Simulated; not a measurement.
## Ge3N4 (P6_3/m): the host for defect calculations

Before any defect goes in: Ge3N4 (P6_3/m) at rest, and how it screens a charge.

Main program and level: unnamed code; plane-wave PAW DFT, PBEsol; relaxation of the host's cell and atoms; PAW set soft_1, in the first sound run; inputs show where later runs differ.

Most raw output is cut from this account.

In doubt: the program warns that the response may not be converged on this k-mesh (step 3), which bears on dielectric and field responses.

## (1) The structure

The structure is hexagonal, space group P6_3/m (No. 176). Conventional cell: a = 8.051 Å, b = 8.051 Å, c = 3.084 Å, α = 90.00°, β = 90.00°, γ = 120.00°. Ge has 4 N at 1.83 to 1.85 Å nearest. N has 3 Ge at 1.83 Å nearest. N has 3 Ge at 1.84 to 1.85 Å nearest. Farther neighbours and most contacts between anions are not listed.

Coordinates:

```
Ge N
1.0
     8.05093    0.00000    0.00000
    -4.02547    6.97231    0.00000
     0.00000    0.00000    3.08352
Ge N
6 8
Direct
  0.82915 0.23548 0.75000
  0.59366 0.82915 0.25000
  0.23548 0.40634 0.25000
  0.76452 0.59366 0.75000
  0.40634 0.17085 0.75000
  0.17085 0.76452 0.25000
  0.66667 0.33333 0.75000
  0.33333 0.66667 0.25000
  0.66963 0.97272 0.75000
  0.69691 0.66963 0.25000
  0.97272 0.30309 0.25000
  0.02728 0.69691 0.75000
  0.33037 0.02728 0.25000
  0.30309 0.33037 0.75000
```

## (2) Host cell relaxation

Lattice and positions are set free, within the symmetry that the program keeps.

Contents of cell/input.yaml:

```yaml
crystal:
  lattice:
    - [8.0509315, 0.0, 0.0]
    - [-4.0254657, 6.9723112, 0.0]
    - [0.0, 0.0, 3.0835214]
  atoms:
    - { symbol: Ge, position: [0.8291483, 0.2354845, 0.75] }
    - { symbol: Ge, position: [0.5936638, 0.8291483, 0.25] }
    - { symbol: Ge, position: [0.2354845, 0.4063362, 0.25] }
    - { symbol: Ge, position: [0.7645155, 0.5936638, 0.75] }
    - { symbol: Ge, position: [0.4063362, 0.1708517, 0.75] }
    - { symbol: Ge, position: [0.1708517, 0.7645155, 0.25] }
    - { symbol: "N", position: [0.66666667, 0.33333333, 0.75] }
    - { symbol: "N", position: [0.33333333, 0.66666667, 0.25] }
    - { symbol: "N", position: [0.6696316, 0.97271698, 0.75] }
    - { symbol: "N", position: [0.69691462, 0.6696316, 0.25] }
    - { symbol: "N", position: [0.97271698, 0.30308538, 0.25] }
    - { symbol: "N", position: [0.02728302, 0.69691462, 0.75] }
    - { symbol: "N", position: [0.3303684, 0.02728302, 0.25] }
    - { symbol: "N", position: [0.30308538, 0.3303684, 0.75] }
basis:
  ecutwfc: 420
  xc_grid: 2
hamiltonian:
  xc: pbesol
  pseudopotentials: { kind: paw, paw: { folder: soft_1 }, xc_functional: pbe }
kpoints:
  mp_grid: { grid: [4, 4, 9] }
scf:
  occupations: { method: fixed }
  max_iter: 100
relax:
  f_tol: 0.005
  max_steps: 60
  cell: {}
output:
  forces: true
  stress: true
checkpoint:
  write: "../cell.run"
  compress: false
  write_wavefunctions: false
  write_every: 100000
```

The run is started by

```
dft run input.yaml --threads 4 --pin off --max-ram 7536MiB --backend cpu --events-out ev --progress --plain --runs-dir out
```

It took 18 s on 4 threads of Arm Neoverse V2, shared host; peak memory 0.68 GiB.

The steps of the relaxation:

```
step  energy less that of the first step (eV)  largest force component (eV/Å)  pressure (GPa)  volume (Å³)
   1                                   0.0000                          0.0370            0.57       173.09
   2                                  -0.0018                          0.0319            0.26       173.26
   3                                  -0.0019                          0.0082           -0.04       173.47
   4                                  -0.0020                          0.0084            0.00       173.41
   5                                  -0.0020                          0.0006            0.00       173.42
  6*                                  -0.0028                          0.0006            0.01       173.42
```

Relaxation steps marked * repeat the geometry before them on a plane-wave basis chosen anew for their cell, so energy and pressure can jump there. Relaxation step 4 was tried and not accepted.

Forces are held to the 12 operations that the run works with; a distortion that breaks them can't arise in this run.

| conventional cell, symmetrised | before | after | change |
| --- | --- | --- | --- |
| a (Å) | 8.051 | 8.057 | +0.1 % |
| b (Å) | 8.051 | 8.057 | +0.1 % |
| c (Å) | 3.084 | 3.085 | +0.0 % |
| volume (Å³/atom) | 12.36 | 12.39 | +0.2 % |

The atoms that moved most (Å, as changes of fractional coordinates times the final cell):

```csv
atom,dx,dy,dz,length
Ge6,-0.005,-0.012,0.000,0.013
Ge4,-0.012,-0.002,0.000,0.013
Ge3,0.012,0.002,0.000,0.013
Ge2,-0.008,0.010,0.000,0.013
Ge5,0.008,-0.010,0.000,0.013
Ge1,0.005,0.012,0.000,0.013
N12,-0.006,-0.010,0.000,0.012
N10,-0.012,0.000,0.000,0.012
```

Final coordinates:

```xyz
14
Lattice="8.0573 0.0000 0.0000 -4.0286 6.9778 0.0000 0.0000 0.0000 3.0847" Properties=species:S:1:pos:R:3 pbc="T T T"
Ge    5.7366    1.6549    2.3135
Ge    1.4352    5.7955    0.7712
Ge    0.2728    2.8372    0.7712
Ge    3.7558    4.1406    2.3135
Ge    2.5935    1.1823    2.3135
Ge   -1.7080    5.3229    0.7712
N     4.0286    2.3259    2.3135
N     0.0000    4.6519    0.7712
N     1.4706    6.7978    2.3135
N     2.9055    4.6725    0.7712
N     6.6223    2.1253    0.7712
N    -2.5937    4.8525    2.3135
N     2.5580    0.1800    0.7712
N     1.1231    2.3053    2.3135
```

Numbers from this step:

| Item | Value |
| --- | --- |
| pressure | 0.007317 GPa |

The relaxation ends with a largest force component of 6.2e-4 eV/Å and a pressure of 0.01 GPa.

## (3) Dielectric tensors of the host

The response to a uniform electric field gives the electronic dielectric tensor.

This step: plane-wave PAW DFPT, PBEsol; dielectric tensors, Born charges and zone-centre modes of the host; PAW set soft_1.

Contents of eps/input.yaml:

```yaml
crystal:
  lattice:
    - [8.0572511391, -2.89e-08, 0.0]
    - [-4.0286255445, 6.9777841856, 0.0]
    - [0.0, 0.0, 3.084651428]
  atoms:
    - { symbol: Ge, position: [0.8305624561, 0.2371621573, 0.75] }
    - { symbol: Ge, position: [0.5934002988, 0.8305624561, 0.25] }
    - { symbol: Ge, position: [0.2371621573, 0.4065997012, 0.25] }
    - { symbol: Ge, position: [0.7628378427, 0.5934002988, 0.75] }
    - { symbol: Ge, position: [0.4065997012, 0.1694375439, 0.75] }
    - { symbol: Ge, position: [0.1694375439, 0.7628378427, 0.25] }
    - { symbol: "N", position: [0.6666666667, 0.3333333333, 0.75] }
    - { symbol: "N", position: [0.3333333333, 0.6666666667, 0.25] }
    - { symbol: "N", position: [0.6696193425, 0.9742019481, 0.75] }
    - { symbol: "N", position: [0.6954173945, 0.6696193425, 0.25] }
    - { symbol: "N", position: [0.9742019481, 0.3045826055, 0.25] }
    - { symbol: "N", position: [0.0257980519, 0.6954173945, 0.75] }
    - { symbol: "N", position: [0.3303806575, 0.0257980519, 0.25] }
    - { symbol: "N", position: [0.3045826055, 0.3303806575, 0.75] }
basis:
  ecutwfc: 420
hamiltonian:
  xc: pbesol
  pseudopotentials: { kind: paw, paw: { folder: soft_1 }, xc_functional: pbe }
kpoints:
  mp_grid: { grid: [4, 4, 8] }
scf:
  occupations: { method: fixed }
  max_iter: 100
phonons:
  method: dfpt
  dielectric: true
  rigid_motions: translations
```

Run time: 7.9 min. Hardware: 4 threads; peak memory 3.7 GiB.

Electronic dielectric tensor:

```
5.15 0.00 0.00
0.00 5.15 0.00
0.00 0.00 5.27
```

Static dielectric tensor:

```
10.26  0.00  0.00
 0.00 10.26  0.00
 0.00  0.00 10.05
```

The principal values of the electronic dielectric tensor are 5.15, 5.15 and 5.27. The principal values of the static dielectric tensor are 10.05, 10.26 and 10.26.

## (4) Primitive cell on a dense mesh

A dense mesh gives the host's converged energy, against which the supercell's sampling is tested.

This step: plane-wave PAW DFT, PBEsol; single point of the host's primitive cell on a dense mesh; PAW set soft_1.

dense/input.yaml, as its differences from eps/input.yaml of step 3:

```diff
@@ -22,2 +22,3 @@
   ecutwfc: 420
+  xc_grid: 2
 hamiltonian:
@@ -26,9 +27,5 @@
 kpoints:
-  mp_grid: { grid: [4, 4, 8] }
+  mp_grid: { grid: [4, 4, 9] }
 scf:
-  occupations: { method: fixed }
-  max_iter: 100
-phonons:
-  method: dfpt
-  dielectric: true
-  rigid_motions: translations
+  occupations: { method: fermi_dirac, width: 0.01 }
+  max_iter: 80
```

Elapsed: 3.6 s, on 4 threads; peak memory 0.67 GiB.

## (5) Self-consistent run

This step: plane-wave PAW DFT, PBEsol; single point of the defect-free supercell, a test of its k-points; PAW set soft_1.

System of this step: Ge3N4 (P6_3/m). The cell holds 56 atoms: 24 Ge and 32 N. Cell: a = 8.057 Å, b = 8.057 Å, c = 12.339 Å, α = 90.0°, β = 90.0°, γ = 120.0°.

Contents of pristine.sampling/input.yaml:

```yaml
crystal:
  lattice:
    - [8.0572511391, -2.89e-08, 0.0]
    - [-4.0286255445, 6.9777841856, 0.0]
    - [0.0, 0.0, 12.3386057119]
  atoms:
    - { symbol: Ge, position: [0.8305624561, 0.2371621573, 0.1875] }
    - { symbol: Ge, position: [0.5934002988, 0.8305624561, 0.0625] }
    - { symbol: Ge, position: [0.2371621573, 0.4065997012, 0.0625] }
    - { symbol: Ge, position: [0.7628378427, 0.5934002988, 0.1875] }
    - { symbol: Ge, position: [0.4065997012, 0.1694375439, 0.1875] }
    - { symbol: Ge, position: [0.1694375439, 0.7628378427, 0.0625] }
    - { symbol: "N", position: [0.6666666667, 0.3333333333, 0.1875] }
    - { symbol: "N", position: [0.3333333333, 0.6666666667, 0.0625] }
    - { symbol: "N", position: [0.6696193425, 0.9742019481, 0.1875] }
    - { symbol: "N", position: [0.6954173945, 0.6696193425, 0.0625] }
    - { symbol: "N", position: [0.9742019481, 0.3045826055, 0.0625] }
    - { symbol: "N", position: [0.0257980519, 0.6954173945, 0.1875] }
    - { symbol: "N", position: [0.3303806575, 0.0257980519, 0.0625] }
    - { symbol: "N", position: [0.3045826055, 0.3303806575, 0.1875] }
    - { symbol: Ge, position: [0.8305624561, 0.2371621573, 0.4375] }
    - { symbol: Ge, position: [0.5934002988, 0.8305624561, 0.3125] }
    - { symbol: Ge, position: [0.2371621573, 0.4065997012, 0.3125] }
    - { symbol: Ge, position: [0.7628378427, 0.5934002988, 0.4375] }
    - { symbol: Ge, position: [0.4065997012, 0.1694375439, 0.4375] }
    - { symbol: Ge, position: [0.1694375439, 0.7628378427, 0.3125] }
    - { symbol: "N", position: [0.6666666667, 0.3333333333, 0.4375] }
    - { symbol: "N", position: [0.3333333333, 0.6666666667, 0.3125] }
    - { symbol: "N", position: [0.6696193425, 0.9742019481, 0.4375] }
    - { symbol: "N", position: [0.6954173945, 0.6696193425, 0.3125] }
    - { symbol: "N", position: [0.9742019481, 0.3045826055, 0.3125] }
    - { symbol: "N", position: [0.0257980519, 0.6954173945, 0.4375] }
    - { symbol: "N", position: [0.3303806575, 0.0257980519, 0.3125] }
    - { symbol: "N", position: [0.3045826055, 0.3303806575, 0.4375] }
    - { symbol: Ge, position: [0.8305624561, 0.2371621573, 0.6875] }
    - { symbol: Ge, position: [0.5934002988, 0.8305624561, 0.5625] }
    - { symbol: Ge, position: [0.2371621573, 0.4065997012, 0.5625] }
    - { symbol: Ge, position: [0.7628378427, 0.5934002988, 0.6875] }
    - { symbol: Ge, position: [0.4065997012, 0.1694375439, 0.6875] }
    - { symbol: Ge, position: [0.1694375439, 0.7628378427, 0.5625] }
    - { symbol: "N", position: [0.6666666667, 0.3333333333, 0.6875] }
    - { symbol: "N", position: [0.3333333333, 0.6666666667, 0.5625] }
    - { symbol: "N", position: [0.6696193425, 0.9742019481, 0.6875] }
    - { symbol: "N", position: [0.6954173945, 0.6696193425, 0.5625] }
    - { symbol: "N", position: [0.9742019481, 0.3045826055, 0.5625] }
    - { symbol: "N", position: [0.0257980519, 0.6954173945, 0.6875] }
    - { symbol: "N", position: [0.3303806575, 0.0257980519, 0.5625] }
    - { symbol: "N", position: [0.3045826055, 0.3303806575, 0.6875] }
    - { symbol: Ge, position: [0.8305624561, 0.2371621573, 0.9375] }
    - { symbol: Ge, position: [0.5934002988, 0.8305624561, 0.8125] }
    - { symbol: Ge, position: [0.2371621573, 0.4065997012, 0.8125] }
    - { symbol: Ge, position: [0.7628378427, 0.5934002988, 0.9375] }
    - { symbol: Ge, position: [0.4065997012, 0.1694375439, 0.9375] }
    - { symbol: Ge, position: [0.1694375439, 0.7628378427, 0.8125] }
    - { symbol: "N", position: [0.6666666667, 0.3333333333, 0.9375] }
    - { symbol: "N", position: [0.3333333333, 0.6666666667, 0.8125] }
    - { symbol: "N", position: [0.6696193425, 0.9742019481, 0.9375] }
    - { symbol: "N", position: [0.6954173945, 0.6696193425, 0.8125] }
    - { symbol: "N", position: [0.9742019481, 0.3045826055, 0.8125] }
    - { symbol: "N", position: [0.0257980519, 0.6954173945, 0.9375] }
    - { symbol: "N", position: [0.3303806575, 0.0257980519, 0.8125] }
    - { symbol: "N", position: [0.3045826055, 0.3303806575, 0.9375] }
basis:
  ecutwfc: 420
  xc_grid: 2
hamiltonian:
  xc: pbesol
  pseudopotentials: { kind: paw, paw: { folder: soft_1 }, xc_functional: pbe }
kpoints:
  mp_grid: { grid: [1, 1, 1], shift: [0.25, 0.25, 0.25] }
scf:
  occupations: { method: fermi_dirac, width: 0.01 }
  max_iter: 80
```

Wall time 4.4 s (4 threads); peak memory 1.3 GiB.

Numbers from this step:

* energy over dense mesh: -0.009311 eV/atom

## (6) Defect free supercell relaxed from its symmetric sites

This cell, the one that will hold the defects, is built from the relaxed host. Its coarser k-points can move the atoms a little, so it is relaxed from the symmetric sites, as the reference for the test of stability.

This step: plane-wave PAW DFT, PBEsol; relaxation of the defect-free supercell from its symmetric sites; PAW set soft_1.

pristine.symmetric/input.yaml, as its differences from pristine.sampling/input.yaml of step 5:

```diff
@@ -73 +73,12 @@
   max_iter: 80
+output:
+  forces: true
+relax:
+  f_tol: 0.01
+  max_steps: 60
+  escape_saddle: false
+checkpoint:
+  write: "../pristine.symmetric.run"
+  compress: false
+  write_wavefunctions: false
+  write_every: 100000
```

Wall time 16 s (4 threads); peak memory 1.3 GiB; 59 s of CPU time.

Relaxation path:

```
step  energy less that of the first step (eV)  largest force component (eV/Å)
   1                                   0.0000                          0.1806
   2                                  -0.0110                          0.0956
   3                                  -0.0141                          0.0140
   4                                  -0.0142                          0.0031
```

The run keeps the 8 symmetry operations that it works with, so distortions that break them were not tested.

The atoms that moved most (Å):

```
atom      dx      dy     dz  length
 N13   0.016  -0.005  0.000   0.016
 N27   0.016  -0.005  0.000   0.016
 N55   0.016  -0.005  0.000   0.016
 N41   0.016  -0.005  0.000   0.016
 N37  -0.016   0.005  0.000   0.016
 N51  -0.016   0.005  0.000   0.016
 N23  -0.016   0.005  0.000   0.016
  N9  -0.016   0.005  0.000   0.016
```

The relaxation ends 0.3 meV an atom lower, with a largest force component of 0.0031 eV/Å.

## (7) Defect free supercell relaxed from displaced atoms

This step: plane-wave PAW DFT, PBEsol; relaxation of the defect-free supercell from random displacements, a test of the host's stability; PAW set soft_1.

pristine.rattled/input.yaml, as its differences from pristine.symmetric/input.yaml of step 6:

```diff
@@ -77,6 +77,6 @@
   f_tol: 0.01
-  max_steps: 60
-  escape_saddle: false
+  max_steps: 120
+  random_displacement: { amplitude: 0.08, seed: 6496 }
 checkpoint:
-  write: "../pristine.symmetric.run"
+  write: "../pristine.rattled.run"
   compress: false
```

Elapsed: 46 s, on 4 threads; peak memory 1.3 GiB; 2.9 min of CPU time.

The steps of the relaxation:

```csv
step,energy less that of the first step (eV),largest force component (eV/Å)
1,0.0000,3.3504
2,-3.0249,1.8994
3,-4.0062,0.0770
4,-4.0097,0.0644
5,-4.0109,0.0110
6,-4.0110,0.0037
```

The atoms that moved most (Å, from the sites as typed, ahead of the random displacement, the mean shift of all atoms taken out):

```csv
atom,dx,dy,dz,length
N23,-0.016,0.005,0.000,0.017
N37,-0.016,0.005,0.000,0.017
N13,0.016,-0.005,0.000,0.017
N9,-0.016,0.005,0.000,0.016
N55,0.015,-0.005,0.000,0.016
N51,-0.015,0.005,0.000,0.016
N27,0.015,-0.005,0.000,0.016
N41,0.015,-0.005,0.000,0.016
```

The relaxation ends 72 meV an atom lower than the displaced start, with a largest force component of 0.0037 eV/Å.

## (8) What came out

```json
{
  "primitive cell vectors, lengths": "8.057, 8.057, 3.085 Å",
  "electronic dielectric constant": "principal values (5.15, 5.15, 5.27)",
  "static dielectric constant": "principal values (10.05, 10.26, 10.26)",
  "gap on the k-mesh of the response run (PBEsol)": "2.08 eV",
  "supercell relaxed in its symmetry less the displaced and relaxed one": "0.000 eV",
  "energy an atom at one point at (¼, ¼, ¼) less that on the dense mesh": "-0.009 eV"
}
```

Step 6: From the first step to the last the energy fell by 0.014 eV, and the largest move was 0.016 Å (N13 and 7 other atoms alike). Step 7: The energy fell by 4.011 eV from the randomly displaced start; against the sites as typed, N23 ends farthest off, by 0.02 Å, once the mean shift is taken out. The displaced cell ends within 0.01 eV of the symmetric one relaxed in its symmetry, so no lower structure shows in this supercell. The k-mesh can miss the band edges, so this gap is an upper bound at this level. All at zero temperature.

[Logs are printed without paths, hosts, clocks, repeated set-up lines and the standing remarks that a program may print on its own settings, such as how far it seeks lower states.]

[Hosts, paths, dates, database ids (printed as entryN), source tags and the programs' standing remarks are cut or masked in the printed files.]

[Runs of the host that timed out are not shown.]

[For some hosts the program warned that the k-mesh of the response run may be too coarse for force constants and the static dielectric constant; such warnings are not always shown.]
